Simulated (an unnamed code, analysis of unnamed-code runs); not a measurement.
# Li2Se(111): segregation of V_Se, part 2 of 2

How does the energy of V_Se change with depth under the (111) face of Li2Se? Model: a cell of 36 host atoms with 1 Se taken out, a symmetric slab with vacuum.

unnamed code; plane-wave PAW DFT, PBE and HSE06; a slab with vacuum, neutral defects.

So far. Step 2 (The clean slab): On a dense mesh the slab's energy differs by 2 meV an atom, so the sampling is kept; the layers are compared at one sampling, where most of this error should cancel, which was not tested. Step 3 (Does the supercell reconstruct?): Atoms end at most 0.01 Å from the small cell's positions, so the small cell's structure is at least a local minimum.

## (4) The defect, layer by layer

Level of this step: plane-wave PAW DFT, PBE, periodic cell with vacuum; relaxation of a neutral defect in a slab (unnamed code).

Each layer's defect is relaxed from random displacements, at more than one total moment, because the electrons or holes left behind may pair or not. Layer 1 is shown in full.

The input, layer1_M0.relax/input.yaml:

```yaml
crystal:
  lattice:
    - [8.417524, 0.0, 0.0]
    - [-4.208762, 7.28979, 0.0]
    - [0.0, 0.0, 22.0]
  atoms:
    - { symbol: Li, position: [0.33320164, 0.16546282, 0.3823475] }
    - { symbol: Li, position: [-0.00113086, -0.00155064, 0.53991885] }
    - { symbol: Li, position: [0.16591814, 0.33151844, 0.68885305] }
    - { symbol: Li, position: [0.16616902, 0.33190135, 0.45940513] }
    - { symbol: Li, position: [0.33237255, 0.16499644, 0.61703504] }
    - { symbol: Li, position: [-0.00040346, -0.00083229, 0.3107879] }
    - { symbol: Se, position: [-0.00076478, -0.00155989, 0.65897727] }
    - { symbol: Se, position: [0.1665208, 0.33232466, 0.34030518] }
    - { symbol: Se, position: [0.33240331, 0.16508763, 0.49965503] }
    - { symbol: Li, position: [0.33301863, 0.66576776, 0.38242609] }
    - { symbol: Li, position: [-0.00093941, 0.49873317, 0.54000807] }
    - { symbol: Li, position: [0.16575209, 0.83140366, 0.68851459] }
    - { symbol: Li, position: [0.1658921, 0.83182646, 0.459419] }
    - { symbol: Li, position: [0.33265865, 0.66473063, 0.61704444] }
    - { symbol: Li, position: [-5.306e-05, 0.49912711, 0.3106035] }
    - { symbol: Se, position: [-0.00074468, 0.4982397, 0.6591882] }
    - { symbol: Se, position: [0.16614355, 0.83220276, 0.34023896] }
    - { symbol: Se, position: [0.33253557, 0.66494641, 0.49974334] }
    - { symbol: Li, position: [0.83315122, 0.16579726, 0.38237954] }
    - { symbol: Li, position: [0.49902018, -0.00179443, 0.53993524] }
    - { symbol: Li, position: [0.66587523, 0.33168075, 0.68871022] }
    - { symbol: Li, position: [0.66558359, 0.33184916, 0.45934664] }
    - { symbol: Li, position: [0.83229259, 0.16519839, 0.61691128] }
    - { symbol: Li, position: [0.49964166, -0.00116676, 0.31076011] }
    - { symbol: Se, position: [0.49895326, -0.00154381, 0.65903499] }
    - { symbol: Se, position: [0.66656496, 0.33229663, 0.34017443] }
    - { symbol: Se, position: [0.8324275, 0.1654801, 0.49961521] }
    - { symbol: Li, position: [0.83268939, 0.66514518, 0.38239788] }
    - { symbol: Li, position: [0.49944828, 0.49841946, 0.54006703] }
    - { symbol: Li, position: [0.66580241, 0.8320622, 0.68853133] }
    - { symbol: Li, position: [0.66605204, 0.83208393, 0.45947433] }
    - { symbol: Li, position: [0.832713, 0.66509091, 0.61718585] }
    - { symbol: Li, position: [0.49982107, 0.49898817, 0.31067503] }
    - { symbol: Se, position: [0.66624581, 0.83211467, 0.34039858] }
    - { symbol: Se, position: [0.83250814, 0.6651386, 0.49970606] }
basis:
  ecutwfc: 420
  xc_grid: 2
hamiltonian:
  xc: pbe
kpoints:
  mp_grid: { grid: [2, 2, 1] }
scf:
  occupations: { method: fermi_dirac, width: 0.01 }
  max_iter: 80
output:
  forces: true
relax:
  f_tol: 0.03
  max_steps: 90
  random_displacement: { amplitude: 0.05, seed: 6683 }
```

Run with:

```bash
> dft run input.yaml --threads 4 --pin off --max-ram 18841MiB --backend cpu --events-out ev --progress --plain --runs-dir out
```

Numbers of over 12 decimals in the logs are rounded to 6 here.

What it wrote:

```text
[...]
Crystal: 35 atoms, lattice volume = 1349.964 Å³
Basis set: ecut = 420 eV, 26299 PW (Γ), exchange–correlation on 120×120×300 points (8 copies of the dense FFT grid, shifted against one another)
Bands: 159, of which v1, the nominal top of the filled ones, is band 124 counted from 1 (123 counted from 0)
Symmetry: 1 space group operations
k-points: 4
[...]
SCF iter   1: F=—  HF=-65111.160655 eV  |F-HF|=—  |Δ(HF+E_count)|=         —  Δρ=1.10e-3  dr2=1.03e-1  ethr=1.77e-3  ⟨swp⟩=7.8  Hψ=2619  notcnv=0  defer=67
[...]
SCF iter   6: F=-65111.142253 eV  HF=-65111.142251 eV  |F-HF|=1.95e-6  |Δ(HF+E_count)|=   7.41e-6  Δρ=1.02e-5  dr2=1.97e-6  ethr=9.07e-9  ⟨swp⟩=4.0  Hψ=1712  notcnv=0
SCF 1 converged in 6 iterations: F = -65111.142253 eV  dr2 = 1.97e-6
[...]
relax step   1: F+E_penalty+E_count = -65111.14225279 eV  Δ(F+E_penalty+E_count) = +0.000e0 eV  max|allowed force component| = 3.493e-1 eV/Å  Δτ_max = 0.0000 Å  (6 SCF iters, dr2 threshold 2.25e-5 eV, accepted)
[...]
relax step   2: F+E_penalty+E_count = -65111.24601014 eV  Δ(F+E_penalty+E_count) = -1.038e-1 eV  max|allowed force component| = 1.461e-1 eV/Å  Δτ_max = 0.1933 Å  (6 SCF iters, dr2 threshold 7.63e-6 eV, accepted)
[...]
relax step   4: F+E_penalty+E_count = -65111.29920208 eV  Δ(F+E_penalty+E_count) = -2.437e-7 eV  max|allowed force component| = 1.773e-2 eV/Å  Δτ_max = 0.0000 Å  (3 SCF iters, accepted)
SCF converged after 3 iterations
Free energy (F): -65111.299202 eV
[...]
Internal energy: -65111.299202 eV  (E = F + TS)
E sigma→0 (E₀):  -65111.299202 eV
Fermi energy:    1.502822 eV
[...]
--- Forces (eV/Å), atoms counted from 1 ---
  atom   1  Li    -0.00102511    -0.00737275    -0.00034805
  atom   2  Li    -0.00566748    -0.00340739    -0.00217677
  atom   3  Li     0.00869091     0.00662839     0.00529666
  atom   4  Li    -0.00019656    -0.00053369    -0.00535438
  atom   5  Li    -0.00455085    -0.01773003     0.00224155
  atom   6  Li     0.00067469     0.00101231    -0.00012843
  atom   7  Se     0.00171196     0.00381037     0.00365581
  atom   8  Se    -0.00160359     0.00699525    -0.00661288
  atom   9  Se     0.00140372    -0.00123334    -0.00035802
  atom  10  Li    -0.00474163     0.00237376     0.00423673
  atom  11  Li    -0.00542735     0.00044853    -0.00446321
  atom  12  Li    -0.00126309     0.00194445     0.00732310
  atom  13  Li    -0.00197943    -0.00056054     0.00462784
  atom  14  Li    -0.01706944     0.00618510    -0.00732286
[...]
atom  31  Li     0.00080202     0.00097179    -0.00028876
  atom  32  Li     0.00549133     0.00823971    -0.00268836
  atom  33  Li    -0.00088864     0.00182304    -0.00022111
  atom  34  Se    -0.00152016     0.00043611     0.00099387
  atom  35  Se     0.00517733    -0.00199121     0.00435864
  max |Σ_I F_I| component: 5.53e-5 eV/Å
--- Relaxed structure (4 steps of the walk, 4 accepted, 0 SCFs on fresh bases) ---
  F+E_penalty+E_count = -65111.29920208 eV   max|allowed force component| = 1.773e-2 eV/Å
  atoms:
    - { symbol: Li, position: [0.332610, 0.165056, 0.382258] }
    - { symbol: Li, position: [-0.001700, -0.000590, 0.539837] }
    - { symbol: Li, position: [0.182999, 0.340193, 0.684853] }
    - { symbol: Li, position: [0.166061, 0.331771, 0.459688] }
    - { symbol: Li, position: [0.327261, 0.154270, 0.615073] }
    - { symbol: Li, position: [-0.001079, -0.002135, 0.310528] }
    - { symbol: Se, position: [-0.001038, -0.001580, 0.659216] }
    - { symbol: Se, position: [0.165396, 0.330968, 0.340541] }
    - { symbol: Se, position: [0.332520, 0.165455, 0.499732] }
    - { symbol: Li, position: [0.332495, 0.664425, 0.382152] }
    - { symbol: Li, position: [-0.001769, 0.496226, 0.539898] }
    - { symbol: Li, position: [0.165848, 0.831781, 0.691070] }
    - { symbol: Li, position: [0.165766, 0.831524, 0.459349] }
    - { symbol: Li, position: [0.327148, 0.670619, 0.615280] }
    - { symbol: Li, position: [-0.001089, 0.497913, 0.310732] }
    - { symbol: Se, position: [-0.000977, 0.498279, 0.659279] }
    - { symbol: Se, position: [0.165825, 0.831422, 0.340387] }
    - { symbol: Se, position: [0.332391, 0.664569, 0.499796] }
    - { symbol: Li, position: [0.831863, 0.164038, 0.382628] }
    - { symbol: Li, position: [0.500391, -0.000853, 0.539952] }
[...]
- { symbol: Se, position: [0.499275, -0.001396, 0.659281] }
    - { symbol: Se, position: [0.665423, 0.331146, 0.340365] }
    - { symbol: Se, position: [0.831916, 0.164714, 0.499913] }
[...]
- { symbol: Li, position: [0.499094, 0.498532, 0.542779] }
    - { symbol: Li, position: [0.657298, 0.814343, 0.684826] }
    - { symbol: Li, position: [0.665075, 0.830682, 0.459549] }
    - { symbol: Li, position: [0.844212, 0.670629, 0.615022] }
    - { symbol: Li, position: [0.498644, 0.497516, 0.310401] }
    - { symbol: Se, position: [0.665526, 0.830983, 0.340262] }
    - { symbol: Se, position: [0.831886, 0.664766, 0.499632] }
```

It took 42 s on 4 threads of Arm Neoverse V2, shared host; peak memory 4 GiB.

Relaxation path:

```csv
step,energy less that of the first step (eV),largest force component (eV/Å)
1,0.0000,0.3493
2,-0.1038,0.1461
3,-0.1569,0.0177
4,-0.1569,0.0177
```

The atoms that moved most (Å, from the sites as typed, ahead of the random displacement, the mean shift of all atoms taken out):

```csv
atom,dx,dy,dz,length
Li3,0.108,0.067,-0.082,0.151
Li30,0.004,-0.126,-0.076,0.147
Li21,-0.109,0.067,-0.073,0.147
Li32,0.074,0.044,-0.042,0.096
Li14,-0.070,0.046,-0.033,0.090
Li5,0.003,-0.075,-0.037,0.084
Li29,-0.003,0.004,0.066,0.066
Li12,0.000,0.006,0.062,0.062
```

The relaxed structure:

```xyz
35
Lattice="8.4175 0.0000 0.0000 -4.2088 7.2898 0.0000 0.0000 0.0000 22.0000" Properties=species:S:1:pos:R:3
Li    2.1051    1.2032    8.4097
Li   -0.0118   -0.0043   11.8764
Li    0.1086    2.4799   15.0668
Li    0.0015    2.4185   10.1131
Li    2.1054    1.1246   13.5316
Li   -0.0001   -0.0156    6.8316
Se   -0.0021   -0.0115   14.5028
Se   -0.0007    2.4127    7.4919
Se    2.1026    1.2061   10.9941
Li    0.0024    4.8435    8.4073
Li   -2.1034    3.6174   11.8778
Li   -2.1047    6.0635   15.2035
Li   -2.1043    6.0616   10.1057
Li   -0.0687    4.8887   13.5362
Li   -2.1048    3.6297    6.8361
Se   -2.1054    3.6324   14.5041
Se   -2.1034    6.0609    7.4885
Se    0.0009    4.8446   10.9955
Li    6.3118    1.1958    8.4178
Li    4.2156   -0.0062   11.8789
Li    4.0995    2.4813   15.0731
Li    4.2035    2.4186   10.1118
Li    6.3121    1.2030   13.6119
Li    4.2119   -0.0151    6.8275
Se    4.2085   -0.0102   14.5042
Se    4.2075    2.4140    7.4880
Se    6.3094    1.2007   10.9981
Li    4.2069    4.8444    8.4076
Li    2.1029    3.6342   11.9411
Li    2.1054    5.9364   15.0662
Li    2.1021    6.0555   10.1101
Li    4.2837    4.8887   13.5305
Li    2.1034    3.6268    6.8288
Se    2.1047    6.0577    7.4858
Se    4.2046    4.8460   10.9919
```

The atoms nearest to the centre after the run:

```csv
atom,distance (Å)
Li30,2.371
Li21,2.374
Li3,2.374
Li29,2.560
Li14,2.689
Li5,2.690
Li32,2.695
Se16,4.207
Se7,4.207
Se25,4.207
Se18,4.264
Se9,4.265
Se35,4.265
```

All relaxations:

```csv
layer,depth (Å),moment (μB),outcome,structures computed,largest displacement from the input (Å),time
1,0.65,0,converged,4,0.15,42 s
1,0.65,2,converged,4,0.20,2 min
2,4.16,0,converged,4,0.07,43 s
2,4.16,2,converged,4,0.11,2.1 min
```

The relaxation ends 4.5 meV an atom lower than the displaced start, with a largest force component of 0.018 eV/Å.

## (5) Energies and states

Single points on the relaxed structures give the energies, all at one sampling, and show where the defect's states lie.

The input, layer2_M0.point.pbe/input.yaml:

```yaml
crystal:
  lattice:
    - [8.417524, 0.0, 0.0]
    - [-4.208762, 7.28979, 0.0]
    - [0.0, 0.0, 22.0]
  atoms:
    - { symbol: Li, position: [0.33224733, 0.16517811, 0.38529307] }
    - { symbol: Li, position: [0.00151388, 1.94e-06, 0.53887743] }
[... 1 atom line left out ...]
    - { symbol: Li, position: [0.16699585, 0.33050646, 0.46056141] }
    - { symbol: Li, position: [0.33269398, 0.16485916, 0.6138358] }
[... 6 atom lines left out ...]
    - { symbol: Li, position: [0.16694437, 0.83502857, 0.46031015] }
[... 8 atom lines left out ...]
    - { symbol: Li, position: [0.66281107, 0.33054275, 0.46033718] }
[... 6 atom lines left out ...]
    - { symbol: Li, position: [0.49731324, 0.49577991, 0.53881825] }
[... 6 atom lines left out ...]
    - { symbol: Se, position: [0.83196642, 0.66540615, 0.49955493] }
basis:
  ecutwfc: 420
  xc_grid: 2
hamiltonian:
  xc: pbe
kpoints:
  mp_grid: { grid: [2, 2, 1] }
scf:
  occupations: { method: fermi_dirac, width: 0.01 }
  max_iter: 80
output:
  forces: true
  eigenvalues: true
  eigenstates: { localisation: true }
  populations: true
checkpoint:
  write: "../layer2_M0.point.pbe.run"
  compress: false
  write_wavefunctions: false
  write_every: 100000
```

What it wrote:

```text
[...]
Crystal: 35 atoms, lattice volume = 1349.964 Å³
Basis set: ecut = 420 eV, 26299 PW (Γ), exchange–correlation on 120×120×300 points (8 copies of the dense FFT grid, shifted against one another)
Bands: 159, of which v1, the nominal top of the filled ones, is band 124 counted from 1 (123 counted from 0)
Symmetry: 1 space group operations
[...]
k-points: 4
[...]
SCF iter   1: F=—  HF=-65111.345340 eV  |F-HF|=—  |Δ(HF+E_count)|=         —  Δρ=9.64e-4  dr2=5.09e-2  ethr=1.77e-3  ⟨swp⟩=7.0  Hψ=2444  notcnv=0  defer=66
[...]
SCF iter   7: F=-65111.335225 eV  HF=-65111.335225 eV  |F-HF|=2.54e-8  |Δ(HF+E_count)|=   5.43e-7  Δρ=1.16e-6  dr2=6.50e-8  ethr=4.03e-11  ⟨swp⟩=23.2  Hψ=4554  notcnv=0
SCF 1 converged in 7 iterations: F = -65111.335225 eV  dr2 = 6.50e-8
[...]
SCF converged after 7 iterations
Free energy (F): -65111.335225 eV
[...]
Internal energy: -65111.335225 eV  (E = F + TS)
E sigma→0 (E₀):  -65111.335225 eV
Fermi energy:    1.599913 eV
[...]
--- Forces (eV/Å), atoms counted from 1 ---
  atom   1  Li    -0.00329011     0.00078010     0.00117163
  atom   2  Li     0.00379408    -0.00293176    -0.00179922
  [... 1 atom left out ...]
  atom   4  Li    -0.00039247    -0.00140777    -0.00583677
  atom   5  Li    -0.00357334     0.00065419    -0.00020956
  [... 6 atoms left out ...]
  atom  12  Li     0.00134423    -0.00157314     0.00536709
  [... 4 atoms left out ...]
  atom  17  Se    -0.00018707    -0.00274687     0.00105664
  [... 1 atom left out ...]
  atom  19  Li    -0.00189183    -0.00195482    -0.00868278
  [... 1 atom left out ...]
  atom  21  Li    -0.00376186    -0.00061863     0.00239580
  [... 4 atoms left out ...]
  atom  26  Se     0.00262424    -0.00003603     0.00372432
  [... 1 atom left out ...]
  atom  28  Li     0.00350055    -0.00085673    -0.00035941
  [... 7 atoms left out ...]
  max |Σ_I F_I| component: 3.96e-5 eV/Å
--- Band table (eV) ---
[...]
[... further k-points left out ...]
--- Löwdin populations: 35 sites ---
  site symbol       q [e]
     0     Li      2.4591
     1     Li      2.4592
  [... 1 atom left out ...]
     3     Li      2.4598
     4     Li      2.4599
  [... 6 atoms left out ...]
    11     Li      2.4599
  [... 4 atoms left out ...]
    16     Se     17.1635
  [... 1 atom left out ...]
    18     Li      2.4588
  [... 1 atom left out ...]
    20     Li      2.4595
  [... 4 atoms left out ...]
    25     Se     17.1637
  [... 1 atom left out ...]
    27     Li      2.4595
  [... 7 atoms left out ...]
  spilling = 0.008052 (of n_electrons = 248.000000)
```

Wall time 28 s (4 threads); peak memory 4.1 GiB; 1.8 min of CPU time.

States next to the filling edge at the first k-point, on the run's own zero (eigenstates.tsv). The participation number counts the atoms that a state is spread over, of 35; bands count from 0.

```csv
spin,band,energy (eV),occupation,participation,largest share on,share
both,118,-1.431,2.00,9.4,Se34,0.20
both,119,-1.178,2.00,13.3,Se15,0.10
both,120,-1.177,2.00,13.3,Se15,0.10
both,121,-1.107,2.00,16.0,Se34,0.11
both,122,-1.107,2.00,16.0,Se34,0.11
both,123,0.365,2.00,11.6,Li4,0.11
both,124,2.293,0.00,24.1,Li20,0.07
both,125,2.375,0.00,19.7,Li14,0.10
both,126,2.443,0.00,32.2,Li23,0.04
both,127,2.446,0.00,32.2,Li10,0.04
both,128,2.812,0.00,27.0,Li14,0.08
```

Under PBE, periodic cell with vacuum at the first k-point of a 2×2×1 Γ-centred mesh, the highest filled state is spread over 12 of 35 atoms, and the lowest empty one, 1.93 eV above it, is spread over 24 of 35 atoms.

Valence electrons by atom (Löwdin), nearest atoms first, with the excess over far atoms of the same element, which can also hold differences between inequivalent host sites (the log counts sites from 0):

```csv
atom,distance from the centre (Å),electrons,excess
Li5,2.51,2.460,0.123
Li1,2.52,2.459,0.122
Li12,2.56,2.460,0.123
Li21,2.56,2.459,0.123
Li28,2.56,2.460,0.123
Li4,2.56,2.460,0.123
Li2,2.56,2.459,0.123
Li19,2.56,2.459,0.122
```

Against the clean slab and Se (trigonal (grey) selenium):

```csv
layer,depth (Å),total moment (μB),formation energy (eV),against the deepest layer (eV)
1,0.65,0,4.53,0.04
1,0.65,2,5.54,1.05
2,4.16,0,4.49,0.00
2,4.16,2,5.57,1.08
```

## (6) The same structures under HSE06

HSE06 on the same structures tests whether the order of the layers belongs to the functional.

layer2_M0.point.hse06/input.yaml, as its differences from layer2_M0.point.pbe/input.yaml of step 5:

```diff
@@ -23,3 +23,3 @@
 hamiltonian:
-  xc: pbe
+  xc: hse06
 kpoints:
@@ -28,3 +28,3 @@
   occupations: { method: fermi_dirac, width: 0.01 }
-  max_iter: 80
+  max_iter: 100
 output:
@@ -35,3 +35,3 @@
 checkpoint:
-  write: "../layer2_M0.point.pbe.run"
+  write: "../layer2_M0.point.hse06.run"
   compress: false
```

What it wrote:

```text
[...]
Crystal: 35 atoms, lattice volume = 1349.964 Å³
Basis set: ecut = 420 eV, 26299 PW (Γ), exchange–correlation on 120×120×300 points (8 copies of the dense FFT grid, shifted against one another)
Bands: 159, of which v1, the nominal top of the filled ones, is band 124 counted from 1 (123 counted from 0)
Symmetry: 1 space group operations
[...]
k-points: 4
[...]
SCF iter   1: F=—  HF=-65111.343959 eV  |F-HF|=—  |Δ(HF+E_count)|=         —  Δρ=9.71e-4  dr2=5.28e-2  ethr=1.77e-3  ⟨swp⟩=19.5  Hψ=3833  notcnv=5  reapply=3
[...]
SCF iter   5: F=-65111.334439 eV  HF=-65111.334338 eV  |F-HF|=1.01e-4  |Δ(HF+E_count)|=   3.11e-4  Δρ=4.94e-5  dr2=4.07e-5  ethr=1.64e-8  ⟨swp⟩=3.5  Hψ=2975  notcnv=0
SCF 1 stopped early in 5 iterations: F = -65111.334439 eV  dr2 = 4.07e-5
[...]
atom  12  Li     0.00135764    -0.02091729    -0.00352319
  [... 4 atoms left out ...]
  atom  17  Se     0.00015584    -0.00299653     0.00118161
  [... 1 atom left out ...]
  atom  19  Li     0.01477481    -0.01164378     0.00003393
  [... 1 atom left out ...]
  atom  21  Li     0.01283410     0.00903474    -0.00653955
  [... 4 atoms left out ...]
  atom  26  Se     0.00273365    -0.00017531     0.00396224
  [... 1 atom left out ...]
  atom  28  Li     0.00365687     0.01838602     0.00864846
  [... 7 atoms left out ...]
  max |Σ_I F_I| component: 5.08e-4 eV/Å
--- Band table (eV) ---
[...]
[... further k-points left out ...]
--- Löwdin populations: 35 sites ---
  site symbol       q [e]
     0     Li      2.4537
     1     Li      2.4537
  [... 1 atom left out ...]
     3     Li      2.4543
     4     Li      2.4545
  [... 6 atoms left out ...]
    11     Li      2.4544
  [... 4 atoms left out ...]
    16     Se     17.1843
  [... 1 atom left out ...]
    18     Li      2.4532
  [... 1 atom left out ...]
    20     Li      2.4540
  [... 4 atoms left out ...]
    25     Se     17.1845
  [... 1 atom left out ...]
    27     Li      2.4540
  [... 7 atoms left out ...]
  spilling = 0.007659 (of n_electrons = 248.000000)
[key lines of the parts left out:]
Free energy (F): -65131.919681 eV
Fermi energy:    1.605277 eV
```

Wall time 8.8 min (4 threads); peak memory 7 GiB; 34 min of CPU time.

Against the clean slab and Se (trigonal (grey) selenium):

```csv
layer,depth (Å),total moment (μB),formation energy (eV),against the deepest layer (eV)
1,0.65,0,4.88,0.02
2,4.16,0,4.86,0.00
```

The highest layer obtained now stands +0.02 eV from the deepest, against +0.04 eV before.

## (7) What came out

| Item | Value |
| --- | --- |
| highest less deepest of the layers obtained (PBE) | 0.04 eV |
| layer of the lowest energy (PBE) | 2 |
| highest less deepest of the layers obtained (HSE06) | 0.02 eV |
| layer of the lowest energy (HSE06) | 2 |

**Reading.** Under PBE V_Se is 0.04 eV higher in layer 1 than in layer 2, 4.2 Å down, so the two sites are alike within the accuracy here. The functionals give the same layer as lowest. The clean slab's gap at this sampling is 3.20 eV. Not obtained: single point, layer 1, HSE06 at 2 μB (time limit) and single point, layer 2, HSE06 at 2 μB (time limit). Limits: neutral states alone; one site a layer, which need not be the same crystallographic site in every layer, at most four layers; one defect on one side of the slab, 8.4 Å from its images and with no dipole correction; the deepest layer of so thin a slab is not yet bulk, and the thickness was not varied; the in-plane lattice is the database's, not relaxed here; no adsorbates, no temperature.

[Logs are printed without paths, hosts, clocks, repeated set-up lines and the standing remarks that a program may print on its own settings, such as how far it seeks lower states.]

[Hosts, paths, dates, database ids (printed as entryN), source tags and the programs' standing remarks are cut or masked in the printed files.]

[Maps of the electrostatic potential energy from the unnamed code leave out the sawtooth potential of an applied field or a dipole correction, so their vacuum need not be flat.]
